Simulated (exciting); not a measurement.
# Electron–core-hole interaction in the K L₂,₃ spectrum of KZnF3

Wanted: the near-edge spectrum and the bound core excitons at the K L₂,₃ edge of KZnF3.

Program: exciting sodium. Level of theory: X-ray absorption, core-level Bethe-Salpeter equation, exchange and statically screened direct term, Tamm-Dancoff, all-electron LAPW+lo LDA, spinor conduction states. Results are calculated unless marked as measured.

## (1) The structure

Symmetry: Pm-3m, No. 221, cubic system. Conventional cell: a = 4.050 Å, b = 4.050 Å, c = 4.050 Å, α = 90.00°, β = 90.00°, γ = 90.00°. Zn has 6 F at 2.02 Å nearest. Nearest to K lie 12 F at 2.86 Å. Nearest to F lie 2 Zn at 2.02 Å and 4 K at 2.86 Å. Farther neighbours and most contacts between anions are not listed.

Structure file:

```cif
data_structure
_symmetry_space_group_name_H-M 'P 1'
_symmetry_Int_Tables_number 1
_cell_length_a 4.0500
_cell_length_b 4.0500
_cell_length_c 4.0500
_cell_angle_alpha 90.000
_cell_angle_beta 90.000
_cell_angle_gamma 90.000
_cell_volume 66.43
loop_
_atom_site_label
_atom_site_type_symbol
_atom_site_fract_x
_atom_site_fract_y
_atom_site_fract_z
_atom_site_occupancy
Zn1 Zn 0.50000 0.50000 0.50000 1
K2 K 0.00000 0.00000 0.00000 1
F3 F 0.50000 0.00000 0.50000 1
F4 F 0.00000 0.50000 0.50000 1
F5 F 0.50000 0.50000 0.00000 1
```

Differences between curves are given as r.m.s. difference over r.m.s. height.

## (2) The self-consistent potential

The species files are the program's own, with muffin-tin radii set in the input.

Contents of input.xml:

```
<input>
  <title>KZnF3</title>
  <structure speciespath="." autormt="false" epslat="1.0e-5">
    <crystal>
      <basevect>7.6533908033 0.0000000000 0.0000000000</basevect>
      <basevect>0.0000000000 7.6533908033 0.0000000000</basevect>
      <basevect>0.0000000000 0.0000000000 7.6533908033</basevect>
    </crystal>
    <species speciesfile="Zn.xml" rmt="2.152">
      <atom coord="0.5000000000 0.5000000000 0.5000000000"/>
    </species>
    <species speciesfile="K.xml" rmt="2.367">
      <atom coord="0.0000000000 0.0000000000 0.0000000000"/>
    </species>
    <species speciesfile="F.xml" rmt="1.560">
      <atom coord="0.5000000000 0.0000000000 0.5000000000"/>
      <atom coord="0.0000000000 0.5000000000 0.5000000000"/>
      <atom coord="0.5000000000 0.5000000000 0.0000000000"/>
    </species>
  </structure>
  <groundstate do="fromscratch" xctype="LDA_PW" ngridk="4 4 4" rgkmax="7" gmaxvr="14" nempty="8" swidth="0.001" maxscl="100" epsengy="1e-5">
    <spin spinorb="true"/>
  </groundstate>
</input>
```

Launch:

```bash
> OMP_NUM_THREADS=1 mpirun -n 8 exciting
```

Numbers of over 12 decimals in the logs are rounded to 6 here.

The log of the run:

```text
EXCITING SODIUM started
********************************************************************************
* Ground-state run starting from atomic densities                              *
********************************************************************************
+ Starting initialization                                                      +
[... lattice and species ...]
 Spin treatment                             :    spin-polarised
 Spin-orbit coupling is included
[...]
+ Self-consistent loop stopped                                                 +
 STATE.OUT is written
********************************************************************************
* Groundstate module stopped                                                   *
********************************************************************************
 Total time spent (seconds)                 :        97.45
- CAUTION! Warnings have been written in file WARNING.OUT !                    -
| EXCITING SODIUM stopped                                                      =
[key lines of the parts left out:]
Total energy                               :     -2692.35813356
Fermi energy                               :         0.03000149
```

Run time: 99 s. Hardware: 8 MPI ranks of Arm Neoverse V1, shared host.

The warnings file holds hints only, no warning.

The mesh shows a gap of 3.66 eV. Core levels (Dirac, from the valence top):

```
atom  level  energy (eV)
  Zn  2s1/2      -1148.5
  Zn  2p1/2      -1011.9
  Zn  2p3/2       -988.0
  Zn  3s1/2       -121.5
   K  1s1/2      -3502.4
   K  2s1/2       -343.4
   K  2p1/2       -273.1
   K  2p3/2       -270.2
   F  1s1/2       -648.3
```

## (3) A richer basis for the empty states

Each species file gets more local orbitals, built from u and its energy derivative at 0.15 Ha and u at 0.9 Ha.

input.xml is that of step 2.

Contents of SPECIES.xml, added lines:

```
<lo l="L">  <!-- L = 0, 1, 2 -->
  <wf matchingOrder="0" trialEnergy="0.1500" searchE="false"/>
  <wf matchingOrder="1" trialEnergy="0.1500" searchE="false"/>
  <wf matchingOrder="0" trialEnergy="0.9000" searchE="false"/>
</lo>
```

Launch:

```bash
> OMP_NUM_THREADS=1 mpirun -n 8 exciting
```

The log of the run:

```text
EXCITING SODIUM started
********************************************************************************
* Ground-state run starting from atomic densities                              *
********************************************************************************
+ Starting initialization                                                      +
[... lattice and species ...]
 Spin treatment                             :    spin-polarised
 Spin-orbit coupling is included
[...]
+ Self-consistent loop stopped                                                 +
 STATE.OUT is written
********************************************************************************
* Groundstate module stopped                                                   *
********************************************************************************
 Total time spent (seconds)                 :        90.25
- CAUTION! Warnings have been written in file WARNING.OUT !                    -
| EXCITING SODIUM stopped                                                      =
[key lines of the parts left out:]
Total energy                               :     -2692.36023321
Fermi energy                               :         0.03150035
```

Elapsed: 92 s, on 8 MPI ranks.

Against the first ground state the total energy moves by -11 meV an atom and the gap by -0.03 eV.

## (4) Screening, kernels and BSE for K atom 2

The absorber has 12 F at 2.86 Å (cuboctahedral, site symmetry m-3m).

input.xml, as its differences from that of step 3:

```diff
@@ -20,5 +20,21 @@
   </structure>
-  <groundstate do="fromscratch" xctype="LDA_PW" ngridk="4 4 4" rgkmax="7" gmaxvr="14" nempty="8" swidth="0.001" maxscl="100" epsengy="1e-5">
+  <groundstate do="skip" xctype="LDA_PW" ngridk="4 4 4" rgkmax="7" gmaxvr="14" nempty="8" swidth="0.001" maxscl="100" epsengy="1e-5">
     <spin spinorb="true"/>
   </groundstate>
+  <xs xstype="BSE" ngridk="2 2 2" ngridq="2 2 2" vkloff="0.097 0.273 0.493" rgkmax="7" nempty="19" gqmax="4.5" lmaxapwwf="5" lmaxemat="3" broad="0.00919" tevout="true">
+    <energywindow intv="9.625 10.687" points="346"/>
+    <screening screentype="full" nempty="54"/>
+    <BSE xas="true" xasspecies="2" xasatom="1" xasedge="L23" bsetype="singlet" nstlxas="1 30"/>
+    <qpointset>
+      <qpoint>0 0 0</qpoint>
+    </qpointset>
+    <plan>
+      <doonly task="xsgeneigvec"/>
+      <doonly task="writepmatxs"/>
+      <doonly task="scrgeneigvec"/>
+      <doonly task="scrwritepmat"/>
+      <doonly task="screen"/>
+      <doonly task="scrcoulint"/>
+    </plan>
+  </xs>
 </input>
```

Contents of input.xml for the exchange start (cutoff and plan only):

```
  gqmax="3.9"
  <plan>
    <doonly task="exccoulint"/>
  </plan>
```

Contents of input.xml for the last start (plan only):

```
  <plan>
    <doonly task="bse"/>
  </plan>
```

Launch:

```bash
> OMP_NUM_THREADS=1 mpirun -n 8 exciting
> OMP_NUM_THREADS=1 mpirun -n 8 exciting
> OMP_NUM_THREADS=8 exciting
```

The log of the run:

```text
| EXCITING SODIUM started for task xsgeneigvec ( 301)                          =
One-shot GS runs for BSE calculations
One-shot GS runs for k+qmt/2 grids
Info(xsgeneigvec): Generating eigenvectors for Q-point      1
Info(xsgeneigvec): Generation of eigenvectors finished
| EXCITING SODIUM started for task writepmatxs ( 320)                          =
Info(writepmatxs): Momentum matrix elements finished
| EXCITING SODIUM started for task scrgeneigvec ( 401)                         =
One-shot GS runs for BSE calculations
One-shot GS runs for k+qmt/2 grids
[...]
Info(setup_bse_block): Setting up RR part of hamiltonian
Info(setup_bse_block): Singlet spin state
Info(bse): Diagonalizing RR Hamiltonian (TDA)
Info(bse): Invoking Lapack routine ZHEEVR
      1440 eigen solutions found in the interval:
         i1=       1 i2=    1440
Info(bse): Writing excition energies and oscillator strengths to text file.
Info(makespectrum_dist): Making spectrum using formula for coupling with time reversed AR basis.
Info(makespectrum_dist): Using formalism for vanishing momentum transfer.
Info(writederived): Writing quantities derived from the macroscopic dielectric function.
Info(bselauncher): Spectrum finished for iqmt=  1
Info(bselauncher): All done for BSE type singlet
```

Elapsed: 57 min, on 8 MPI ranks.

WARNINGS.OUT says: Warning(modbse): BSE calculation of spin-unpolarized systems is experimental.

Wall time by task: xsgeneigvec 7.9 s, writepmatxs 7.3 s, scrgeneigvec 6.4 s, scrwritepmat 3.3 s, screen 83 s, scrcoulint 32 s, exccoulint 55 min, bse 2.2 s.

The K L₂,₃ spectrum of K atom 2 (energy from the Kohn–Sham onset, core level to the lowest empty state found on the meshes used, 273.92 eV; the ground-state mesh sets it, and the shifted mesh has its lowest transition 1.41 eV above it; Im ε scaled to the maximum of the singlet run; cut below the end of the band set):

```
E (eV)  Im ε
 -2.50  0.02
 -2.25  0.02
 -2.00  0.02
 -1.75  0.03
 -1.50  0.04
 -1.25  0.07
 -1.00  0.12
 -0.75  0.22
 -0.50  0.33
 -0.25  0.60
  0.00  0.99
  0.25  0.53
  0.50  0.23
  0.75  0.13
  1.00  0.10
  1.25  0.09
  1.50  0.09
  1.75  0.11
  2.00  0.18
  2.25  0.33
  2.50  0.49
  2.75  0.69
  3.00  0.37
  3.25  0.17
  3.50  0.10
  3.75  0.08
  4.00  0.09
  4.25  0.08
  4.50  0.06
  4.75  0.06
  5.00  0.06
  5.25  0.06
  5.50  0.06
  5.75  0.05
  6.00  0.04
  6.25  0.04
  6.50  0.04
  6.75  0.04
  7.00  0.04
  7.25  0.04
  7.50  0.04
  7.75  0.04
  8.00  0.04
  8.25  0.04
  8.50  0.05
  8.75  0.06
  9.00  0.05
  9.25  0.05
  9.50  0.04
  9.75  0.04
 10.00  0.03
 10.25  0.03
 10.50  0.03
 10.75  0.03
 11.00  0.03
 11.25  0.04
 11.50  0.04
 11.75  0.04
 12.00  0.04
 12.25  0.03
 12.50  0.03
 12.75  0.03
 13.00  0.06
 13.25  0.07
 13.50  0.05
 13.75  0.04
 14.00  0.03
 14.25  0.03
 14.50  0.02
 14.75  0.01
 15.00  0.01
 15.25  0.01
```

Maxima (height): 0.0 eV (1.00), 2.7 eV (0.69) and 13.2 eV (0.07).

The Hamiltonian has 1440 rows. The lowest groups of eigenvalues and the brightest ones, on the scale above (the program counts from the shifted mesh's onset, 1.41 eV higher). Core spinors bring spin-forbidden partners, so dark means forbidden by spin or by symmetry, and the shifted mesh splits states that symmetry would keep together:

```
energy (eV)  states within 10 meV  relative strength
     -0.886                     1               dark
     -0.844                     2              0.034
     -0.828                     1              0.019
     -0.771                     3             0.0018
     -0.754                     2               dark
     -0.686                     2               0.10
     -0.015                     1               1.00
      0.015                     1               0.88
      0.030                     1               0.89
      2.254                     6               0.15
      2.600                     1               0.23
      2.727                     1               0.69
      2.786                     2               0.96
```

## (5) Independent particles

input.xml, as its differences from that of step 4:

```diff
@@ -26,3 +26,3 @@
     <screening screentype="full" nempty="54"/>
-    <BSE xas="true" xasspecies="2" xasatom="1" xasedge="L23" bsetype="singlet" nstlxas="1 30"/>
+    <BSE xas="true" xasspecies="2" xasatom="1" xasedge="L23" bsetype="IP" nstlxas="1 30"/>
     <qpointset>
@@ -31,8 +31,3 @@
     <plan>
-      <doonly task="xsgeneigvec"/>
-      <doonly task="writepmatxs"/>
-      <doonly task="scrgeneigvec"/>
-      <doonly task="scrwritepmat"/>
-      <doonly task="screen"/>
-      <doonly task="scrcoulint"/>
+      <doonly task="bse"/>
     </plan>
```

Launch:

```bash
> OMP_NUM_THREADS=8 exciting
```

The log of the run:

```text
| EXCITING SODIUM started for task bse ( 445)                                  =
Info(bselauncher): Init time:    0.696815
Info(bselauncher): Setting up and diagonalizing BSE Hamiltonian.
Info(bselauncher): Using momentum transfer vectors from list :   1 to  1
Info(bselauncher): Distributing qmt-points over   1 processes.
Info(bselauncher): BSE type: IP
Info(bselauncher): Momentum transfer list index: iqmt=  1
Info(bselauncher): Momentum transfer: vqmtl=   0.000   0.000   0.000
Info(bse): Inspecting occupations...
Info(setranges_modxs): Number of non-reduced k-points:        8
[...]
highest unoccupied state:  78
  Opening gap with a scissor of:      0.000/H      0.000/eV
Info(select_transitions): Number of participating transitions:    1440
Info(bse): Selecting transitions...
Info(bse):bsegap (eV):   275.326208
Info(bse): IP requested, nothing much to do
Info(bse): Writing excition energies and oscillator strengths to text file.
Info(makespectrum_dist): Making spectrum using formula for coupling with time reversed AR basis.
Info(makespectrum_dist): Using formalism for vanishing momentum transfer.
Info(writederived): Writing quantities derived from the macroscopic dielectric function.
Info(bselauncher): Spectrum finished for iqmt=  1
Info(bselauncher): All done for BSE type IP
```

Elapsed: 1.5 s, on 8 threads.

Maxima (height): 5.5 eV (0.13), 7.5 eV (0.43), 9.0 eV (0.25), 10.5 eV (0.30) and 11.3 eV (0.18); 2 lower ones aren't listed. Against the singlet run the r.m.s. difference is 112 %. Moving the earlier curve by +7.6 eV leaves 54 %. The highest maximum lies at 7.5 eV (0.43), against 0.0 eV (1.00).

## (6) Exchange alone

input.xml, as its differences from that of step 5:

```diff
@@ -26,3 +26,3 @@
     <screening screentype="full" nempty="54"/>
-    <BSE xas="true" xasspecies="2" xasatom="1" xasedge="L23" bsetype="IP" nstlxas="1 30"/>
+    <BSE xas="true" xasspecies="2" xasatom="1" xasedge="L23" bsetype="RPA" nstlxas="1 30"/>
     <qpointset>
```

Launch:

```bash
> OMP_NUM_THREADS=8 exciting
```

The log of the run:

```text
| EXCITING SODIUM started for task bse ( 445)                                  =
Info(bselauncher): Init time:    0.706382
Info(bselauncher): Setting up and diagonalizing BSE Hamiltonian.
Info(bselauncher): Using momentum transfer vectors from list :   1 to  1
Info(bselauncher): Distributing qmt-points over   1 processes.
Info(bselauncher): BSE type: RPA
Info(bselauncher): Momentum transfer list index: iqmt=  1
Info(bselauncher): Momentum transfer: vqmtl=   0.000   0.000   0.000
Info(bse): Inspecting occupations...
Info(setranges_modxs): Number of non-reduced k-points:        8
[...]
Info(setup_bse_block): Setting up RR part of hamiltonian
Info(setup_bse_block): Using RPA approximation
Info(bse): Diagonalizing RR Hamiltonian (TDA)
Info(bse): Invoking Lapack routine ZHEEVR
      1440 eigen solutions found in the interval:
         i1=       1 i2=    1440
Info(bse): Writing excition energies and oscillator strengths to text file.
Info(makespectrum_dist): Making spectrum using formula for coupling with time reversed AR basis.
Info(makespectrum_dist): Using formalism for vanishing momentum transfer.
Info(writederived): Writing quantities derived from the macroscopic dielectric function.
Info(bselauncher): Spectrum finished for iqmt=  1
Info(bselauncher): All done for BSE type RPA
```

Elapsed: 3 s, on 8 threads.

Maxima (height): 7.8 eV (0.30), 9.0 eV (0.22), 10.6 eV (0.29), 11.4 eV (0.24) and 11.9 eV (0.21); 3 lower ones aren't listed. The spectrum differs from the independent-particle run by 33 % r.m.s. The highest maximum lies at 7.8 eV (0.30), against 7.5 eV (0.43).

## (7) Direct term alone

input.xml, as its differences from that of step 6:

```diff
@@ -26,3 +26,3 @@
     <screening screentype="full" nempty="54"/>
-    <BSE xas="true" xasspecies="2" xasatom="1" xasedge="L23" bsetype="RPA" nstlxas="1 30"/>
+    <BSE xas="true" xasspecies="2" xasatom="1" xasedge="L23" bsetype="triplet" nstlxas="1 30"/>
     <qpointset>
```

Launch:

```bash
> OMP_NUM_THREADS=8 exciting
```

The log of the run:

```text
| EXCITING SODIUM started for task bse ( 445)                                  =
Info(bselauncher): Init time:    0.701804
Info(bselauncher): Setting up and diagonalizing BSE Hamiltonian.
Info(bselauncher): Using momentum transfer vectors from list :   1 to  1
Info(bselauncher): Distributing qmt-points over   1 processes.
Info(bselauncher): BSE type: triplet
Info(bselauncher): Momentum transfer list index: iqmt=  1
Info(bselauncher): Momentum transfer: vqmtl=   0.000   0.000   0.000
Info(bse): Inspecting occupations...
[...]
Info(setup_bse_block): Setting up RR part of hamiltonian
Info(setup_bse_block): Triplet spin state
Info(bse): Diagonalizing RR Hamiltonian (TDA)
Info(bse): Invoking Lapack routine ZHEEVR
      1440 eigen solutions found in the interval:
         i1=       1 i2=    1440
Info(bse): Writing excition energies and oscillator strengths to text file.
Info(makespectrum_dist): Making spectrum using formula for coupling with time reversed AR basis.
Info(makespectrum_dist): Using formalism for vanishing momentum transfer.
Info(writederived): Writing quantities derived from the macroscopic dielectric function.
Info(bselauncher): Spectrum finished for iqmt=  1
Info(bselauncher): All done for BSE type triplet
```

Elapsed: 3 s, on 8 threads.

Maxima (height): -0.7 eV (1.02) and 2.2 eV (0.43). Against the singlet run the r.m.s. difference is 90 %. Moving the earlier curve by -0.6 eV leaves 39 %. The highest maximum lies at -0.7 eV (1.02), against 0.0 eV (1.00).

(Continued in part 2 of 2.)

[Banner, clock and machine lines of the logs are left out without a mark of their own.]

[Logs are printed without paths, hosts, clocks, repeated set-up lines and the standing remarks that a program may print on its own settings, such as how far it seeks lower states.]

[Hosts, paths, dates, database ids (printed as entryN), source tags and the programs' standing remarks are cut or masked in the printed files.]
